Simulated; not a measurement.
# Charge state 0 of F_i (void) in CdS (F-43m), part 2 of 2

How does the lattice of CdS (F-43m) respond to F_i (void) at charge 0, and which states lie at the filling edge? The model is a cell of 54 host atoms with 1 F put in.

Plane-wave PAW DFT, r2SCAN; relaxation and single points of a defect supercell.

So far: Starting point; Relaxation, r2SCAN.

## Step 3: Single point

Level of this step: plane-wave PAW DFT, r2SCAN; single point of a neutral defect supercell on the structure relaxed with r2SCAN; PAW set soft_1.

The relaxed structure is kept and the sampling changed to a 2×2×2 shifted mesh. This run also reports how far each state near the gap is spread, and the spin density at the nuclei.

The sampling is now a 2×2×2 shifted mesh.

q0_M1.point/input.yaml reads:

```yaml
crystal:
  checkpoint: "../q0_M1.relax_smeared.run"
  host: checkpoint
basis:
  ecutwfc: 500
  xc_grid: 2
hamiltonian:
  xc: r2scan
  pseudopotentials: { kind: paw, paw: { folder: soft_1 } }
kpoints:
  mp_grid: { grid: [2, 2, 2], shift: [0.5, 0.5, 0.5] }
magnetization:
  spin_polarized: true
  initial_magnetization: 1
  spin_locking: { lock_magnetization: hard }
scf:
  occupations: { method: fermi_dirac, width: 0.01 }
  max_iter: 100
output:
  forces: true
  eigenvalues: true
  charged_corrections:
    epsilon: 6.49
    static_epsilon: 10.34
    defect_position: [0.083333, 0.75, 0.75]
  eigenstates: { localisation: true }
  populations: true
  efg: {}
  band_densities: [{ bands: [v1, v1] }, { bands: [c1, c1] }]
  write_density: true
  write_potential: true
  volumetric_format: npy
checkpoint:
  read: "../q0_M1.relax_smeared.run"
  write: "../q0_M1.point.run"
  compress: false
  write_wavefunctions: false
  write_every: 100000
```

On the command line:

```bash
dft run input.yaml --threads 4 --pin off --max-ram 15073MiB --backend cpu --events-out ev --progress --plain --runs-dir out
```

Numbers of over 12 decimals in the logs are rounded to 6 here.

The log of the run:

```text
[...]
crystal.checkpoint: the structure is that of <dir>, a `relax` run, at its step 5: its result, under r2scan at a charge of 0 e; 55 atoms read, 0 with a starting moment; crystal.structure_sha256 for this input is
Cd: output.efg is read without spin–orbit coupling, which moves field gradients at and beside such atoms by some per cent and up to a factor of two; PAW files take it under magnetization.noncollinear and magnetization.spin_orbit
[...]
Crystal: 55 atoms, lattice volume = 1371.338 Å³
Basis set: ecut = 500 eV, 34717 PW (Γ), exchange–correlation on 192×192×192 points (8 copies of the dense FFT grid, shifted against one another)
Bands: 426, of which v1, the nominal top of the filled ones, is band 355 counted from 1 (354 counted from 0)
Symmetry: 1 space group operations
[...]
k-points: 4 of 8 (time reversal used)
[...]
Stability of the state it starts from, as read at its close in the collinear treatment: not read, because the mixer in use, unlike msr1, does not test its closes by its own steps (another_mixer); its run was given moments
Starting moments: Σ|m| = 1 μB on 55 of 55 sites; this step starts from the density that it was given
[...]
SCF iter  11: F=-248551.329188 eV  HF=-248551.329188 eV  |F-HF|=1.78e-9  |Δ(HF+E_count)|=   2.60e-8  Δρ=6.77e-7 (↑6.62e-7 ↓6.77e-7)  dr2=1.65e-8  dr2_τ=4.21e-10  dr2_m=2.03e-10  M=1.000 μB ∫|m|=1.167 μB  ethr=8.45e-12  ⟨swp⟩=7.1  Hψ=17790  notcnv=0
SCF 1 converged in 11 iterations: F = -248551.329188 eV  dr2 = 1.65e-8
[...]
this state was not tested for a lower state beside it, because the mixer in use, unlike msr1, does not test its closes by its own steps (another_mixer; see scf.mixing.algorithm and scf.lower_state_search)
SCF converged after 11 iterations
Magnetization: 1.0000 μB (355.0000 up, 354.0000 down)
Absolute magnetization: 1.1685 μB (∫|ρ↑−ρ↓|, with the PAW one-centre terms)
[...]
Per-site moments (μB) at R_I (Å): [(0.00314074, 1.030567), (0.025109, 1.046238), (0.0033993, 1.034467), [... 52 left out ...]
Free energy (F): -248551.329188 eV
[...]
Internal energy: -248551.324302 eV  (E = F + TS)
E sigma→0 (E₀):  -248551.326745 eV
Entropy (-TS):   -0.004886 eV (-0.089 meV/atom)
Fermi energy:    6.230641 (↑ 7.330893, ↓ 6.182834) eV
[...]
--- Forces (eV/Å), atoms counted from 1 ---
  atom   1  Cd     0.01575703     0.02536589     0.02933271
  atom   2  S     -0.01296704    -0.02204678    -0.02519802
  [... 2 atoms left out ...]
  atom   5  Cd     0.00183632     0.03898984     0.00923993
  [... 4 atoms left out ...]
  atom  10  S     -0.00656938    -0.01796178    -0.01489963
  [... 1 atom left out ...]
  atom  12  S     -0.01311680    -0.02627677    -0.01662488
  atom  13  Cd     0.00594793     0.00781176     0.03505646
  [... 2 atoms left out ...]
  atom  16  S     -0.01024108    -0.01566953    -0.02980025
  atom  17  Cd     0.01311149     0.01957334     0.02256352
  [... 17 atoms left out ...]
  atom  35  Cd     0.02980857     0.00465123     0.00842863
  [... 16 atoms left out ...]
  atom  52  S     -0.01752868    -0.00673504    -0.01898228
  [... 1 atom left out ...]
  atom  54  S     -0.02519581    -0.01557963    -0.01930919
  atom  55  F      0.02165977     0.02106668     0.01747827
  max |Σ_I F_I| component: 1.75e-3 eV/Å
--- PAW observables at the nuclei: V_zz in 10²¹ V/m², potentials from the cell's mean, atoms counted from 1 ---
  [... 8 lines on atoms farther from the defect left out ...]
  atom   5  Cd V_zz =    -1.465992   η = 0.8575   by run symmetry: allowed
            electrostatic potential = -7704.410378 V   contact ρ = 1092696.370357 e/Å³   contact ρ_s (e/Å³): all electrons -0.387481, valence -0.363524
  [... 8 lines on atoms farther from the defect left out ...]
  atom  10  S  V_zz =    +2.255699   η = 0.4556   by run symmetry: allowed
[...]
atom  12  S  V_zz =    -1.617316   η = 0.9299   by run symmetry: allowed
[...]
atom  13  Cd V_zz =    -1.432084   η = 0.9434   by run symmetry: allowed
[...]
atom  16  S  V_zz =    -1.619108   η = 0.9209   by run symmetry: allowed
[...]
atom  17  Cd V_zz =    -0.247707   η = 0.6305   by run symmetry: allowed
[...]
atom  35  Cd V_zz =    +1.457368   η = 0.9926   by run symmetry: allowed
[...]
atom  52  S  V_zz =    +2.266782   η = 0.4592   by run symmetry: allowed
[...]
atom  54  S  V_zz =    -1.609147   η = 0.9172   by run symmetry: allowed
[...]
atom  55  F  V_zz =    +0.118413   η = 0.0525   by run symmetry: allowed
[...]
--- Band table (eV; the first three rows and the last of 8) ---
[...]
[... further k-points left out ...]
--- Löwdin populations: 55 sites ---
  site symbol       q [e]    m [muB]
     0     Cd     18.6992     0.0004
     1      S      7.0965     0.0342
  [... 2 atoms left out ...]
     4     Cd     18.6684     0.0004
  [... 4 atoms left out ...]
     9      S      7.0891     0.0451
  [... 1 atom left out ...]
    11      S      7.0864     0.0492
    12     Cd     18.6683     0.0004
  [... 2 atoms left out ...]
    15      S      7.0863     0.0494
    16     Cd     18.6670     0.0006
  [... 17 atoms left out ...]
    34     Cd     18.6685     0.0004
  [... 16 atoms left out ...]
    51      S      7.0891     0.0451
  [... 1 atom left out ...]
    53      S      7.0865     0.0494
    54      F      7.7689     0.0003
  spilling = 0.006979 (of n_electrons = 709.000000)
--- Band densities, each state counted as filled ---
  window                                       electrons  max residual (eV)  cut levels
  bands: [v1, v1]                    1.000000 + 1.000000             8.4e-5           2
  bands: [c1, c1]                    1.000000 + 1.000000             1.7e-4           0
```

Wall time 14 min (4 threads of Arm Neoverse V1, shared host); peak memory 13 GiB.

Under r2SCAN at a 2×2×2 shifted mesh the largest force component on this structure is 0.04 eV/Å.

States next to the filling edge at the first k-point, on the run's own zero (eigenstates.tsv). The participation number counts the atoms that a state is spread over, of 55; bands count from 0.

```csv
spin,band,energy (eV),occupation,participation,largest share on,share
down,347,5.822,1.00,28.3,S16,0.07
down,348,5.872,1.00,37.4,S46,0.06
down,349,5.904,1.00,26.0,S12,0.09
down,350,5.904,1.00,25.9,S54,0.07
down,351,6.021,1.00,30.9,S44,0.08
down,352,6.022,1.00,31.1,S28,0.08
down,353,6.325,0.00,36.9,S54,0.04
down,354,6.326,0.00,36.8,S16,0.04
down,355,8.391,0.00,53.0,Cd27,0.02
down,356,9.585,0.00,51.9,Cd45,0.03
down,357,9.854,0.00,47.8,Cd19,0.04
up,349,5.859,1.00,26.8,S12,0.08
up,350,5.860,1.00,26.7,S16,0.07
up,351,5.968,1.00,31.9,S44,0.08
up,352,5.969,1.00,32.0,S28,0.08
up,353,6.271,1.00,37.4,S54,0.04
up,354,6.272,1.00,37.4,S10,0.04
up,355,8.383,0.00,53.0,Cd27,0.02
up,356,9.581,0.00,51.9,Cd45,0.03
up,357,9.853,0.00,47.5,Cd19,0.04
up,358,9.977,0.00,39.9,Cd27,0.05
up,359,9.978,0.00,39.8,Cd43,0.04
```

Valence electrons by atom (Löwdin), nearest atoms first, with the excess over far atoms of the same element, which can also hold differences between inequivalent host sites (the log counts sites from 0):

```
atom  distance from the centre (Å)  electrons  excess
 F55                          0.01      7.769       -
Cd17                          2.36     18.667  -0.038
Cd35                          2.37     18.669  -0.036
 Cd5                          2.37     18.668  -0.036
Cd13                          2.37     18.668  -0.036
 S16                          3.05      7.086  -0.011
 S10                          3.06      7.089  -0.008
 S52                          3.06      7.089  -0.008
```

The atoms' spheres hold 0.83 of the 1 μB, none over 0.04 μB.

Contact couplings A = (2/3) μ0 ge μB gN μN ρs / (2S h), for each element's most abundant magnetic isotope:

```
atom  isotope  distance from the centre (Å)  contact spin density (e/Å³)  A (MHz)
 Cd5    111Cd                          2.37                       -0.387     54.7
Cd13    111Cd                          2.37                       -0.387     54.6
Cd35    111Cd                          2.37                       -0.387     54.6
Cd17    111Cd                          2.36                       -0.362     51.0
Cd51    111Cd                          6.41                       -0.355     50.1
 Cd9    111Cd                          6.41                       -0.355     50.1
Cd47    111Cd                          6.41                       -0.355     50.1
Cd53    111Cd                          6.41                       -0.316     44.5
Cd15    111Cd                          6.41                       -0.315     44.5
Cd11    111Cd                          6.41                       -0.315     44.5
```

Spin density in the ac plane at fractional y = 0.750, through the centre, with atoms of F within 0.45 Å of it.

Ten even steps from '0' (-4.82 × 1e-4 e/Å³) to '9' (3.38 × 1e-4 e/Å³), each cell a mean:
```
20134554434422345544445312345444559
52134665433432345655443422346654435
76445677544444446776544443356765445
66555677765444455777655444456777655
67645556655555555566655555555566556
66503554333445555544444455554444445
45149665410134455444322344554444433
23567666643002345444422123455445655
62345555539401245544433212345544449
64335655445421136764433222246754434
55435676544443246897543333347987544
44445677654444346899754444446899754
55445566655544445667655544445677655
45555444444445555444333445554443334
34455444322234555443221234454433212
13445544432123455544421113445443221
12345554434412345544433212345543334
33345665444432345655433322246654334
44445676544554345776544443347886444
44445677655454445677655444456898754
55555566655555555556655555455677655
44555544444445555444444455554443333
23455544322334555544322344554432111
01345544432223455555532123454444300
```
Columns run along a (12.5 Å), rows up along c (12.5 Å). Atoms in or near the plane, at fractional coordinates: F at (0.08, 0.75).

Electrostatic potential energy in the ac plane at fractional y = 0.750, through the centre, with atoms of F within 0.45 Å of it. With pseudopotentials it is smooth inside the atoms' cores, unlike the true potential.

Values in eV, 13 rows by 16 columns, each cell a mean:
```
-4  9 11  9 -1 -5  7 11 10  3 -6  4 11 11  6 -7
 4  9 11 12 10  7  9 11 12 11  8  8 11 12 11  7
 3  0 11 11 11 11 11 11 11 11 11 11 11 11 11 11
 5 -7  2  7  3  9 11 11 10  6  7 11 11 10  6  3
-3  9 11  6 -8 -3  9 11 10  1 -6  6 11 11  6 -8
 3  9 11 11  6  3  9 11 12  9  3  5 10 12 11  7
11 11 11 12 11 11 11 12 12 11 11 10 11 11 12 11
11 11 11 10  9 10 11 11 10  9  9 11 11 10  9  9
 5 11 11  7 -3  1  9 11  9  1 -3  7 11 10  4 -4
 2  9 11 10  3 -2  7 11 11  7 -1  4 10 11  9  1
 9 10 11 12 11  9 10 11 12 11 10 10 11 12 12 11
11 11 11 10 10 11 11 11 11 10 11 11 11 11 11 11
 8 11 11  7  0  5 10 11  9  2  2  9 11 10  6  2
```
Columns run along a (12.5 Å; values clipped at the 3rd and 97th percentile), rows up along c (12.5 Å). Atoms in or near the plane, at fractional coordinates: F at (0.08, 0.75).

Valence density in the ac plane at fractional y = 0.750, through the centre, with atoms of F within 0.45 Å of it. It is the smooth field of the valence electrons, not physical close to the nuclei.

Ten steps, logarithmic in the rise over the least value, from '0' (0.01 × 1e0 e/Å³) to '9' (9.33 × 1e0 e/Å³), each cell a mean:
```
53100001235542100001345531000002356
54210000123442100000124432100001245
33210000001221100000011221100000012
23210000000000000000000000000000001
46753100000000000000000000000000001
37997311110000000000000000000001111
25898522232100000001221100000011232
42345422455321000001344310000012355
64211111356532000001245531000001356
43210000124432100000124432100000124
22110000011221100000011221100000011
00000000000000000000000000000000000
00000000000000000000000000000000000
00000000000000000000100000000001100
10000001122100000001222100000011221
21000001234321000001344320000012344
42100001245542100001245531000001345
32100000123442100000123432100001134
21100000011222100000011221100000011
00000000000000000000000000000000000
00000000000000000000000000000000000
00000000110000000000100000000000000
00000001222100000001222100000001111
21000001244321000012344310000012343
```
Columns run along a (12.5 Å), rows up along c (12.5 Å). Atoms in or near the plane, at fractional coordinates: F at (0.08, 0.75).

From the caveats of place-levels on the r2SCAN run of this state at a 2×2×2 shifted mesh, each cut to its opening words:

- charge 0 (1 μB): its moments are held at its close (magnetization.spin_locking), by a field of 0.044 eV a Bohr magneton, and its energy and levels are of the state that this [...]
- charge 0 (1 μB): flagged: stability check not made

## Step 4: Results

```yaml
charge: 0
total_moment: 1.00 μB, locked in the input
energy_gained_in_the_first_finished_relaxation_of_this_state_as_set_up: 1.15 eV, from the start as set up
largest_displacement_from_the_places_given_at_the_start: 0.18 Å
neighbours_of_f55: Cd 2.36, Cd 2.37, Cd 2.37, Cd 2.37, S 3.05, S 3.05, S 3.06, S 3.06, S 3.06, S 3.06 Å
states_at_the_filling_edge: filled in part
```

In words: At charge 0 the cell relaxes by 1.15 eV from its start (a figure that depends in part on that start) in its first finished relaxation; after the last one (r2SCAN) atoms stand up to 0.18 Å from the places given at the start. place-levels (r2SCAN) holds charge 0 at 1 μB, and puts (0/−1) at 0.07 eV above the valence top, with a gap of 1.54 eV. The energy fell by 1.154 eV from the randomly displaced start; against the sites as typed, Cd17 ends farthest off, by 0.18 Å, once the mean shift is taken out. Under r2SCAN at a 2×2×2 shifted mesh, some levels at the filling edge are filled in part, under a smearing of 0.01 eV. Under r2SCAN the spin or a carrier reads as spread out; as far as it is, those hyperfine couplings shrink as the cell grows and aren't those of a centre alone. Fixed occupations did not converge here, and a width of 0.01 eV did. Limits: r2SCAN makes the gap too small and tends to spread out bound carriers; spin–orbit coupling, which can matter with heavy atoms, is left out.

[Logs are printed without paths, hosts, clocks, repeated set-up lines and the standing remarks that a program may print on its own settings, such as how far it seeks lower states.]

[Hosts, paths, dates, database ids (printed as entryN), source tags and the programs' standing remarks are cut or masked in the printed files.]

[A defect's name tells the site on which it was built; relaxed atoms can leave that site.]

[For some hosts the program warned that the k-mesh of the response run may be too coarse for force constants and the static dielectric constant; such warnings are not shown here.]
